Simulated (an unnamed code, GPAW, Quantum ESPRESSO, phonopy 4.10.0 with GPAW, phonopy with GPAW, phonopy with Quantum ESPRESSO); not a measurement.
Consider FeO (Wuestite), space group Fm-3m.

Symmetry: Fm-3m, No. 225, cubic system. Conventional cell: a = 4.320 Å, b = 4.320 Å, c = 4.320 Å, α = 90.00°, β = 90.00°, γ = 90.00°. Fe has 6 O at 2.16 Å nearest. O has 6 Fe at 2.16 Å nearest. Farther neighbours and most contacts between anions are not listed.

```xyz
2
Lattice="-2.1602 0.0000 2.1602 0.0000 2.1602 2.1602 -2.1602 2.1602 0.0000" Properties=species:S:1:pos:R:3 pbc="T T T"
Fe    0.0000    0.0000    0.0000
O    -2.1602    2.1602    2.1602
```

Level of theory: DFT PBE, scalar-relativistic, plane waves, GPAW PAW setups, collinear spin, in phonopy 4.10.0 with GPAW 26.7.0. Settings: cutoff 600 eV, smearing width 0.1 eV, 16×16×16 k-mesh, own relaxed cell on, 1×1×1 supercell, displacement 0.03 Å, n displaced cells 2, starting moments 4.17 0.38 μB.

No LO-TO term; unit eigenvectors of the mass-weighted matrix.

The database entry behind the starting cell differs from later determinations by our own check (inexact against later determinations), so it need not match the best structure at ambient conditions.

Question: What does the calculation give for the vibrational modes at Γ?

2 atoms give 6 modes, of which three are translations at zero and 3 are optical. In the optical mode the centre of mass rests, so O takes the share M(Fe)/(M(O) + M(Fe)) = 78 % of the kinetic energy. The highest mode in this list at Γ lies at 258.5 cm⁻¹.

The modes at Γ (shares of kinetic energy by element, %):

| mode | frequency (cm⁻¹) | Fe % | O % |
| --- | --- | --- | --- |
| 1 | 0.0 | 78 | 22 |
| 2 | 0.0 | 78 | 22 |
| 3 | 0.0 | 78 | 22 |
| 4 | 258.5 | 22 | 78 |
| 5 | 258.5 | 22 | 78 |
| 6 | 258.5 | 22 | 78 |

Displacements in mode 6 (258.5 cm⁻¹), the largest set to 1:
```
Fe1  0.00 -0.29  0.12
O2   0.00  1.00 -0.42
```

Cost of the run (GPAW, forces on displaced supercells, PBE, spin-polarised, FeO, 2 atoms, k-mesh 16×16×16, supercell 1×1×1): 2 min of wall time on 4 MPI ranks of Intel Xeon Platinum 8559C (Emerald Rapids), shared host.

[Host names and launcher messages were left out of these logs when they were recorded.]

[Logs are printed without paths, hosts, clocks, repeated set-up lines and the standing remarks that a program may print on its own settings, such as how far it seeks lower states.]

[Hosts, paths, dates, database ids (printed as entryN), source tags and the programs' standing remarks are cut or masked in the printed files.]

[This study's Quantum ESPRESSO runs used version 7.5.]
